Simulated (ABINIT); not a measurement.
# CsPbF3 (Pm-3m): G0W0 with and without spin-orbit coupling

Aim: spinor G0W0 for CsPbF3 (Pm-3m) beside the scalar-relativistic result.

Program: ABINIT 10.8.3. Level of theory: PBEsol and many-body steps on it, plane waves. Results are calculated unless marked as measured.

## (1) The starting structure

Symmetry: Pm-3m, No. 221, cubic system. Conventional cell: a = 4.775 Å, b = 4.775 Å, c = 4.775 Å, α = 90.00°, β = 90.00°, γ = 90.00°. Nearest to Cs lie 12 F at 3.38 Å. Nearest to Pb lie 6 F at 2.39 Å. Nearest to F lie 2 Pb at 2.39 Å and 4 Cs at 3.38 Å. Farther neighbours and most contacts between anions are not listed.

As a file:

```cif
data_structure
_symmetry_space_group_name_H-M 'P 1'
_symmetry_Int_Tables_number 1
_cell_length_a 4.7748
_cell_length_b 4.7748
_cell_length_c 4.7748
_cell_angle_alpha 90.000
_cell_angle_beta 90.000
_cell_angle_gamma 90.000
_cell_volume 108.86
loop_
_atom_site_label
_atom_site_type_symbol
_atom_site_fract_x
_atom_site_fract_y
_atom_site_fract_z
_atom_site_occupancy
Cs1 Cs 0.50000 0.50000 0.50000 1
Pb2 Pb 0.00000 0.00000 0.00000 1
F3 F 0.50000 0.00000 0.00000 1
F4 F 0.00000 0.50000 0.00000 1
F5 F 0.00000 0.00000 0.50000 1
```

The cell and positions come from the Crystallography Open Database and are kept as given unless a step says otherwise. Spin-orbit coupling is left out unless a step names it.

## (2) Empty states on the mesh, 2×2×2 mesh, 85 bands

This step: ABINIT 10.8.3; DFT, PBEsol, plane waves, norm-conserving pseudopotentials.

The sums over transitions need many empty states on a uniform mesh; this step solves for them.

The input, run.abi:

```
acell 3*1.0 Angstrom
rprim 
  4.774800000000 0.000000000000 0.000000000000
  0.000000000000 4.774800000000 0.000000000000
  0.000000000000 0.000000000000 4.774800000000
ntypat 3
znucl 55 82 9
natom 5
typat 1 2 3 3 3
xred 
  0.500000000000 0.500000000000 0.500000000000
  0.000000000000 0.000000000000 0.000000000000
  0.500000000000 0.000000000000 0.000000000000
  0.000000000000 0.500000000000 0.000000000000
  0.000000000000 0.000000000000 0.500000000000
pp_dirpath "pseudos"
pseudos "Cs.upf, Pb.upf, F.upf"
ecut 36
ngkpt 2 2 2
nshiftk 1
shiftk 0 0 0
kptopt 1
chksymbreak 0
iscf -2
irdden 1
istwfk *1
nband 85
nbdbuf 6
tolwfr 1e-09
nstep 60
prtvol 0
indata_prefix "in"
outdata_prefix "out"
tmpdata_prefix "tmp"
```

The run is started by

```
> OMP_NUM_THREADS=1 mpirun -n 8 abinit run.abi > log
```

Numbers of over 12 decimals in the logs are rounded to 6 here.

Log:

```text
.Version 10.8.3 of ABINIT. v10.8.2 released Aug 2026.

 Symmetries : space group Pm -3 m (#221); Bravais cP (primitive cubic)
[... echo of the input left out ...]
== DATASET  1 ==================================================================
-   mpi_nproc: 8, omp_nthreads: 1 (-1 if OMP is not activated)
-    --> not optimal distribution: autoparal keyword recommended in input file <--

--- !DatasetInfo
iteration_state: {dtset: 1, }
dimensions: {natom: 5, nkpt: 4, mband: 85, nsppol: 1, nspinor: 1, nspden: 1, mpw: 7624, }
cutoff_energies: {ecut:  36.0, pawecutdg:  -1.0, }
[...]
1.04235    1.05226    1.07015    1.07015    1.07015    1.07871    1.07871    1.07871
   1.15737    1.15737    1.15737    1.19963    1.22229    1.27187    1.27187    1.27187
   1.29517    1.29517    1.34281    1.34308    1.34847
 prteigrs : prtvol=0 or 1, do not print more k-points.

== END DATASET(S) ==============================================================
================================================================================

 -outvars: echo values of variables after computation  --------
            nband          85
             nkpt           4
          spgroup         221
 [... the other variables as echoed above ...]

 Calculation completed.
```

Wall time 26 s (8 MPI ranks of Arm Neoverse V1, shared host); peak memory 0.59 GiB; 3.5 min of CPU time.

This step gave:

| Item | Value |
| --- | --- |
| gap | 2.534 eV |
| k of the valence top | 0.5, 0.5, 0.5 |
| k of the conduction bottom | 0.5, 0.5, 0.5 |
| least direct gap | 2.534 eV |
| k points computed | 4 |
| lowest point of the top converged band, above the valence top | 29.26 eV |

On this mesh the gap is 2.534 eV.

The density comes from a self-consistent run that is not shown.

## (3) Screening, 2×2×2 mesh, 79 bands, screening to 98 eV

The RPA dielectric matrix is built and inverted for each q.

This step: RPA screening on PBEsol, plane waves, norm-conserving pseudopotentials.

run.abi, as its differences from that of step 2:

```diff
@@ -23,10 +23,11 @@
 chksymbreak 0
-iscf -2
-irdden 1
 istwfk *1
-nband 85
-nbdbuf 6
-tolwfr 1e-09
-nstep 60
-prtvol 0
+occopt 1
+irdwfk 1
+optdriver 3
+nband 79
+ecuteps 3.6
+inclvkb 0
+awtr 1
+symchi 1
 indata_prefix "in"
```

Log:

```text
.Version 10.8.3 of ABINIT. v10.8.2 released Aug 2026.

 Symmetries : space group Pm -3 m (#221); Bravais cP (primitive cubic)
[... echo of the input left out ...]
== DATASET  1 ==================================================================
-   mpi_nproc: 8, omp_nthreads: 1 (-1 if OMP is not activated)

--- !DatasetInfo
iteration_state: {dtset: 1, }
dimensions: {natom: 5, nkpt: 4, mband: 79, nsppol: 1, nspinor: 1, nspden: 1, mpw: 7624, }
cutoff_energies: {ecut:  36.0, pawecutdg:  -1.0, }
electrons: {nelect:   5.20000000E+01, charge:   0.00000000E+00, occopt:   1.00000000E+00, tsmear:   1.00000000E-02, }

 SCREENING: Calculation of the susceptibility and dielectric matrices

 Based on a program developped by R.W. Godby, V. Olevano, G. Onida, and L. Reining.
 Incorporated in ABINIT by V. Olevano, G.-M. Rignanese, and M. Torrent.
.Using double precision arithmetic ; gwpc =  8

[... cell and pseudopotentials left out ...]
--------------------------------------------------------------------------------

 ==== K-mesh for the wavefunctions ====
 Number of points in the irreducible wedge :     4
[... list of points left out ...]
 Together with 48 symmetry operations and time-reversal symmetry
 yields     8 points in the full Brillouin Zone.

 ==== Q-mesh for the screening function ====
 Number of points in the irreducible wedge :     4
[... list of points left out ...]
 Together with 48 symmetry operations and time-reversal symmetry
 yields     8 points in the full Brillouin Zone.

 setmesh: FFT mesh size selected  =    32x   32x   32
          total number of points  =        32768

 vcoul_init : cutoff-mode = AUXILIARY_FUNCTION
 q-points for optical limit:   1
     1)      0.000010    0.000020    0.000030

- screening: taking advantage of time-reversal symmetry
- Maximum band index for partially occupied states nbvw = 26
- Remaining bands to be divided among processors   nbcw = 53
- Number of bands treated by each node ~6

 Number of electrons calculated from density =   52.0000; Expected =   52.0000
 average of density, n =  0.070785
 r_s =    1.4997
 omega_plasma =   25.6641 [eV]

 calculating chi0 at frequencies [eV] :
  1    0.000000E+00    0.000000E+00
  2    0.000000E+00    2.566411E+01

--------------------------------------------------------------------------------
  q-point number  1        q = ( 0.000000, 0.000000, 0.000000) [r.l.u.]
--------------------------------------------------------------------------------
[... chi0 elements left out ...]
 For q-point:  0.000010 0.000020 0.000030
  dielectric constant =   5.3075
  dielectric constant without local fields =   5.9492

  Average fulfillment of the sum rule on Im[epsilon] for q-point    1 :     33.71  [%]
[... wings left out ...]
  q-point number  2        q = ( 0.500000, 0.000000, 0.000000) [r.l.u.]
--------------------------------------------------------------------------------
[... chi0 elements left out ...]
  Average fulfillment of the sum rule on Im[epsilon] for q-point    2 :     42.52  [%]

 [... 2 further q-points ...]
```

Elapsed: 5.6 s, on 8 MPI ranks; peak memory 0.36 GiB; 45 s of CPU time.

Numbers from this step:

| Item | Value |
| --- | --- |
| ε∞ with local fields, on this mesh, along the program's q direction | 5.308 |
| the same without local fields | 5.949 |
| plasma frequency | 25.66 eV |
| plane waves in the screening matrix | 251 |

Local fields lower ε∞ by 11 %. On a Γ-centred mesh this coarse the value itself is usually too large, while a short band sum pulls it down.

## (4) Scalar-relativistic

The self-energy is evaluated for the states that the input lists, and the levels follow from it, in one-shot runs by the linearised quasiparticle equation.

This step: G0W0 on PBEsol, plane waves, norm-conserving pseudopotentials.

run.abi, as its differences from that of step 3:

```diff
@@ -26,8 +26,17 @@
 irdwfk 1
-optdriver 3
+optdriver 4
 nband 79
+gwcalctyp 0
+ecutsigx 36
+symsigma 1
+nkptgw 2
+kptgw 
+  0.5000000000 0.5000000000 0.5000000000
+  0.0000000000 0.0000000000 0.0000000000
+bdgw 
+  23 29
+  24 29
 ecuteps 3.6
-inclvkb 0
-awtr 1
-symchi 1
+irdscr 1
+ppmodel 1
 indata_prefix "in"
```

Log:

```text
.Version 10.8.3 of ABINIT. v10.8.2 released Aug 2026.

 Symmetries : space group Pm -3 m (#221); Bravais cP (primitive cubic)
[... echo of the input left out ...]
== DATASET  1 ==================================================================
-   mpi_nproc: 8, omp_nthreads: 1 (-1 if OMP is not activated)

--- !DatasetInfo
iteration_state: {dtset: 1, }
dimensions: {natom: 5, nkpt: 4, mband: 79, nsppol: 1, nspinor: 1, nspden: 1, mpw: 7624, }
cutoff_energies: {ecut:  36.0, pawecutdg:  -1.0, }
electrons: {nelect:   5.20000000E+01, charge:   0.00000000E+00, occopt:   1.00000000E+00, tsmear:   1.00000000E-02, }

 SIGMA: Calculation of the GW corrections

 Based on a program developped by R.W. Godby, V. Olevano, G. Onida, and L. Reining.
 Incorporated in ABINIT by V. Olevano, G.-M. Rignanese, and M. Torrent.
.Using double precision arithmetic ; gwpc =  8

[... cell and pseudopotentials left out ...]
--------------------------------------------------------------------------------

 ==== K-mesh for the wavefunctions ====
 Number of points in the irreducible wedge :     4
[... list of points left out ...]
 Together with 48 symmetry operations and time-reversal symmetry
 yields     8 points in the full Brillouin Zone.

 ==== Q-mesh for screening function ====
 Number of points in the irreducible wedge :     4
[... list of points left out ...]
 Together with 48 symmetry operations and time-reversal symmetry
 yields     8 points in the full Brillouin Zone.

 vcoul_init : cutoff-mode = AUXILIARY_FUNCTION
 q-points for optical limit:   1
     1)      0.000010    0.000020    0.000030
 setmesh: FFT mesh size selected  =    50x   50x   50
          total number of points  =       125000

 Number of electrons calculated from density =   52.0000; Expected =   52.0000
 average of density, n =  0.070785
 r_s =    1.4997
 omega_plasma =   25.6641 [eV]

 === KS Band Gaps ===
  >>>> For spin  1
   Minimum direct gap =   2.5343 [eV], located at k-point      :   0.5000  0.5000  0.5000
   Fundamental gap    =   2.5343 [eV], Top of valence bands at :   0.5000  0.5000  0.5000
                                       Bottom of conduction at :   0.5000  0.5000  0.5000
 SIGMA fundamental parameters:
 PLASMON POLE MODEL  1
 number of plane-waves for SigmaX                 7521
 number of plane-waves for SigmaC and W            251
 number of plane-waves for wavefunctions          7521
 number of bands                                    79
 number of independent spin polarizations            1
 number of spinorial components                      1
 number of k-points in IBZ                           4
 number of q-points in IBZ                           4
 number of symmetry operations                      48
 number of k-points in BZ                            8
 number of q-points in BZ                            8
 number of frequencies for dSigma/dE                 9
 frequency step for dSigma/dE [eV]                0.25
 number of omega for Sigma on real axis              0
 max omega for Sigma on real axis  [eV]           0.00
 zcut for avoiding poles [eV]                     0.10

 EPSILON^-1 parameters (SCR file):
 dimension of the eps^-1 matrix on file            251
 dimension of the eps^-1 matrix used               251
 number of plane-waves for wavefunctions          7521
 number of bands                                    79
 number of q-points in IBZ                           4
 number of frequencies                               2
 number of real frequencies                          1
 number of imag frequencies                          1

 matrix elements of self-energy operator (all in [eV])

 Perturbative Calculation

--- !SelfEnergy_ee
iteration_state: {dtset: 1, }
kpoint     : [   0.500,    0.500,    0.500, ]
spin       : 1
KS_gap     :    2.534
QP_gap     :    4.086
Delta_QP_KS:    1.551
data: !SigmaeeData |
     Band     E0 <VxcDFT>   SigX SigC(E0)      Z dSigC/dE  Sig(E)    E-E0       E
       23   0.677 -21.827 -29.357   6.168   0.756  -0.323 -22.857  -1.029  -0.353
       24   0.677 -21.827 -29.357   6.168   0.756  -0.323 -22.857  -1.029  -0.353
       25   0.677 -21.827 -29.357   6.168   0.756  -0.323 -22.857  -1.029  -0.353
       26   4.259 -21.852 -25.727   3.629   0.796  -0.257 -22.048  -0.196   4.064
       27   6.794 -10.311  -5.937  -2.779   0.850  -0.177  -8.955   1.356   8.150
       28   6.794 -10.311  -5.937  -2.779   0.850  -0.177  -8.955   1.356   8.150
[...]
--- !SelfEnergy_ee
iteration_state: {dtset: 1, }
kpoint     : [   0.000,    0.000,    0.000, ]
spin       : 1
KS_gap     :    8.107
QP_gap     :   10.123
Delta_QP_KS:    2.016
data: !SigmaeeData |
     Band     E0 <VxcDFT>   SigX SigC(E0)      Z dSigC/dE  Sig(E)    E-E0       E
[...]
27   8.615  -7.822  -3.453  -3.195   0.859  -0.164  -6.813   1.009   9.624
       28   8.745  -7.589  -3.327  -3.061   0.857  -0.167  -6.559   1.029   9.775
       29   8.745  -7.589  -3.327  -3.061   0.857  -0.167  -6.559   1.029   9.775

== END DATASET(S) ==============================================================
================================================================================

 -outvars: echo values of variables after computation  --------
           etotal      0.0000000000E+00
            nband          79
             nkpt           4
          spgroup         221
 [... the other variables as echoed above ...]

 Calculation completed.
```

Elapsed: 6.2 s, on 8 MPI ranks; peak memory 1.3 GiB.

This step gave:

```
G0W0 gap on the points computed              : 4.086 eV
starting gap on the mesh                     : 2.534 eV
k of the valence top                         : 0.5, 0.5, 0.5
k of the conduction bottom                   : 0.5, 0.5, 0.5
Z at the valence top                         : 0.796
Z at the conduction bottom                   : 0.85
least direct G0W0 gap on the computed points : 4.086 eV
```

The gap on the mesh goes from 2.53 eV to 4.09 eV, a correction of +1.55 eV.

## (5) Empty states on the mesh, 2×2×2 mesh, 172 bands

This step: DFT, PBEsol with spin-orbit coupling, plane waves, norm-conserving pseudopotentials.

run.abi, as its differences from that of step 4:

```diff
@@ -18,2 +18,3 @@
 ecut 36
+nspinor 2
 ngkpt 2 2 2
@@ -23,20 +24,10 @@
 chksymbreak 0
+iscf -2
+irdden 1
 istwfk *1
-occopt 1
-irdwfk 1
-optdriver 4
-nband 79
-gwcalctyp 0
-ecutsigx 36
-symsigma 1
-nkptgw 2
-kptgw 
-  0.5000000000 0.5000000000 0.5000000000
-  0.0000000000 0.0000000000 0.0000000000
-bdgw 
-  23 29
-  24 29
-ecuteps 3.6
-irdscr 1
-ppmodel 1
+nband 172
+nbdbuf 14
+tolwfr 1e-09
+nstep 60
+prtvol 0
 indata_prefix "in"
```

Log:

```text
.Version 10.8.3 of ABINIT. v10.8.2 released Aug 2026.

 Symmetries : space group Pm -3 m (#221); Bravais cP (primitive cubic)
[... echo of the input left out ...]
== DATASET  1 ==================================================================
-   mpi_nproc: 8, omp_nthreads: 1 (-1 if OMP is not activated)
-    --> not optimal distribution: autoparal keyword recommended in input file <--

--- !DatasetInfo
iteration_state: {dtset: 1, }
dimensions: {natom: 5, nkpt: 4, mband: 172, nsppol: 1, nspinor: 2, nspden: 1, mpw: 7624, }
cutoff_energies: {ecut:  36.0, pawecutdg:  -1.0, }
[...]
1.22200    1.22200    1.24672    1.24672    1.28067    1.28067    1.28067    1.28067
   1.29495    1.29495    1.29495    1.29495    1.34255    1.34262    1.34270    1.34283
   1.34378    1.34422    1.34866    1.34916
 prteigrs : prtvol=0 or 1, do not print more k-points.

== END DATASET(S) ==============================================================
================================================================================

 -outvars: echo values of variables after computation  --------
            nband         172
             nkpt           4
          spgroup         221
 [... the other variables as echoed above ...]

 Calculation completed.
```

Elapsed: 3 min, on 8 MPI ranks; peak memory 0.76 GiB; 24 min of CPU time.

Numbers from this step:

```yaml
gap: 1.454 eV
k_of_the_valence_top: 0.5, 0.5, 0.5
k_of_the_conduction_bottom: 0.5, 0.5, 0.5
least_direct_gap: 1.454 eV
k_points_computed: 4
lowest_point_of_the_top_converged_band_above_the_valence_top: 29.28 eV
```

On this mesh the gap is 1.454 eV.

The density comes from a self-consistent run that is not shown, made with spin-orbit coupling and fully relativistic files.

## (6) Screening, 2×2×2 mesh, 158 bands, screening to 98 eV

This step: RPA screening on PBEsol with spin-orbit coupling, plane waves, norm-conserving pseudopotentials.

run.abi, as its differences from that of step 5:

```diff
@@ -24,10 +24,11 @@
 chksymbreak 0
-iscf -2
-irdden 1
 istwfk *1
-nband 172
-nbdbuf 14
-tolwfr 1e-09
-nstep 60
-prtvol 0
+occopt 1
+irdwfk 1
+optdriver 3
+nband 158
+ecuteps 3.6
+inclvkb 0
+awtr 1
+symchi 1
 indata_prefix "in"
```

Log:

```text
.Version 10.8.3 of ABINIT. v10.8.2 released Aug 2026.

 Symmetries : space group Pm -3 m (#221); Bravais cP (primitive cubic)
[... echo of the input left out ...]
== DATASET  1 ==================================================================
-   mpi_nproc: 8, omp_nthreads: 1 (-1 if OMP is not activated)

--- !DatasetInfo
iteration_state: {dtset: 1, }
dimensions: {natom: 5, nkpt: 4, mband: 158, nsppol: 1, nspinor: 2, nspden: 1, mpw: 7624, }
cutoff_energies: {ecut:  36.0, pawecutdg:  -1.0, }
electrons: {nelect:   5.20000000E+01, charge:   0.00000000E+00, occopt:   1.00000000E+00, tsmear:   1.00000000E-02, }

 SCREENING: Calculation of the susceptibility and dielectric matrices

 Based on a program developped by R.W. Godby, V. Olevano, G. Onida, and L. Reining.
 Incorporated in ABINIT by V. Olevano, G.-M. Rignanese, and M. Torrent.
.Using double precision arithmetic ; gwpc =  8

[... cell and pseudopotentials left out ...]
--------------------------------------------------------------------------------

 ==== K-mesh for the wavefunctions ====
 Number of points in the irreducible wedge :     4
[... list of points left out ...]
 Together with 48 symmetry operations and time-reversal symmetry
 yields     8 points in the full Brillouin Zone.

 ==== Q-mesh for the screening function ====
 Number of points in the irreducible wedge :     4
[... list of points left out ...]
 Together with 48 symmetry operations and time-reversal symmetry
 yields     8 points in the full Brillouin Zone.

 setmesh: FFT mesh size selected  =    32x   32x   32
          total number of points  =        32768

 vcoul_init : cutoff-mode = AUXILIARY_FUNCTION
 q-points for optical limit:   1
     1)      0.000010    0.000020    0.000030

- screening: taking advantage of time-reversal symmetry
- Maximum band index for partially occupied states nbvw = 52
- Remaining bands to be divided among processors   nbcw = 106
- Number of bands treated by each node ~13

 Number of electrons calculated from density =   52.0000; Expected =   52.0000
 average of density, n =  0.070785
 r_s =    1.4997
 omega_plasma =   25.6641 [eV]

 calculating chi0 at frequencies [eV] :
  1    0.000000E+00    0.000000E+00
  2    0.000000E+00    2.566411E+01

--------------------------------------------------------------------------------
  q-point number  1        q = ( 0.000000, 0.000000, 0.000000) [r.l.u.]
--------------------------------------------------------------------------------
[... chi0 elements left out ...]
 For q-point:  0.000010 0.000020 0.000030
  dielectric constant =   7.6179
  dielectric constant without local fields =   8.5717

  Average fulfillment of the sum rule on Im[epsilon] for q-point    1 :     33.83  [%]
[... wings left out ...]
  q-point number  2        q = ( 0.500000, 0.000000, 0.000000) [r.l.u.]
--------------------------------------------------------------------------------
[... chi0 elements left out ...]
  Average fulfillment of the sum rule on Im[epsilon] for q-point    2 :     42.97  [%]

 [... 2 further q-points ...]
```

Run time: 23 s. Hardware: 8 MPI ranks; peak memory 3.2 GiB; 3 min of CPU time.

This step gave:

```
ε∞ with local fields, on this mesh, along the program's q direction : 7.618
the same without local fields                                       : 8.572
plasma frequency                                                    : 25.66 eV
plane waves in the screening matrix                                 : 251
```

(Part 1 of 2 ends here.)

[Paths, hosts, dates, memory and timing lines, banners, echoed tables and standing remarks are left out of the program output.]

[Logs are printed without paths, hosts, clocks, repeated set-up lines and the standing remarks that a program may print on its own settings, such as how far it seeks lower states.]

[Runs of the session that timed out or met a known fault of the program may be left out.]

[Hosts, paths, dates, database ids (printed as entryN), source tags and the programs' standing remarks are cut or masked in the printed files.]

[G0W0 gaps are taken among the corrected bands and points alone; a level outside them can change the order at an edge.]

[Where the unnamed code stands beside ABINIT at settings called matched, ABINIT's density can come from a denser mesh and the files from another edition; pairs whose starting gaps differed by over 0.03 eV were left out, so agreement reads better than it is.]
